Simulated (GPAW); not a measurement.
Two runs on SnSe2 (P-3m1).

```cif
data_structure
_symmetry_space_group_name_H-M 'P 1'
_symmetry_Int_Tables_number 1
_cell_length_a 3.8110
_cell_length_b 3.8110
_cell_length_c 6.1360
_cell_angle_alpha 90.000
_cell_angle_beta 90.000
_cell_angle_gamma 120.000
_cell_volume 77.18
loop_
_atom_site_label
_atom_site_type_symbol
_atom_site_fract_x
_atom_site_fract_y
_atom_site_fract_z
_atom_site_occupancy
Sn1 Sn 0.00000 0.00000 0.00000 1
Se2 Se 0.33333 0.66667 0.24900 1
Se3 Se 0.66667 0.33333 0.75100 1
```

The cell and positions come from the Crystallography Open Database and are kept as given unless a step says otherwise.

The first (GPAW, one-shot HSE06 on PBE, PAW, 6×6×4 mesh, static) moved the gap on the mesh from 0.83 eV to 1.49 eV.

**Question.** What gap does the second give (GPAW, G0W0 on PBE, PAW, 6×6×4 mesh, 230 bands, screening to 120 eV, Godby-Needs plasmon pole)?

1.50 eV, that is +0.01 eV from the first. The hybrid holds a fixed share of exchange, while G0W0 computes the screening of this system.

These stock PAW sets were not made for GW; the filled d or f shell of Se lies in the frozen core, which bears on start and correction.

In the G0W0 run levels were corrected at 2 k points alone, so a gap called «on the mesh» is the least over those, and an edge elsewhere would be missed.

Wall times in the study that this comes from, which may hold more runs than are used here (GPAW, SnSe2, 3 atoms, k-mesh 6×6×4, cutoff 450 eV), all on 4 MPI ranks of Intel Xeon 6975P-C (Granite Rapids), shared host:

| run | level | bands | screening cutoff | frequencies | wall time |
| --- | --- | --- | --- | --- | --- |
| SCF | PBE | – | – | – | 4.8 s |
| states at fixed density | PBE | 505 | – | – | 20 s |
| G0W0 | PBE | 230 | 120 eV | plasmon pole | 4.3 min |
| hybrid levels | HSE06 on PBE | – | – | – | 4.1 s |

Each time is that of one step. Some steps read the files of earlier runs, which need not all be listed here.

[Paths, hosts, dates, memory and timing lines, banners, echoed tables and standing remarks are left out of the program output.]

[Logs are printed without paths, hosts, clocks, repeated set-up lines and the standing remarks that a program may print on its own settings, such as how far it seeks lower states.]

[Runs of the session that timed out or met a known fault of the program may be left out.]

[Hosts, paths, dates, database ids (printed as entryN), source tags and the programs' standing remarks are cut or masked in the printed files.]
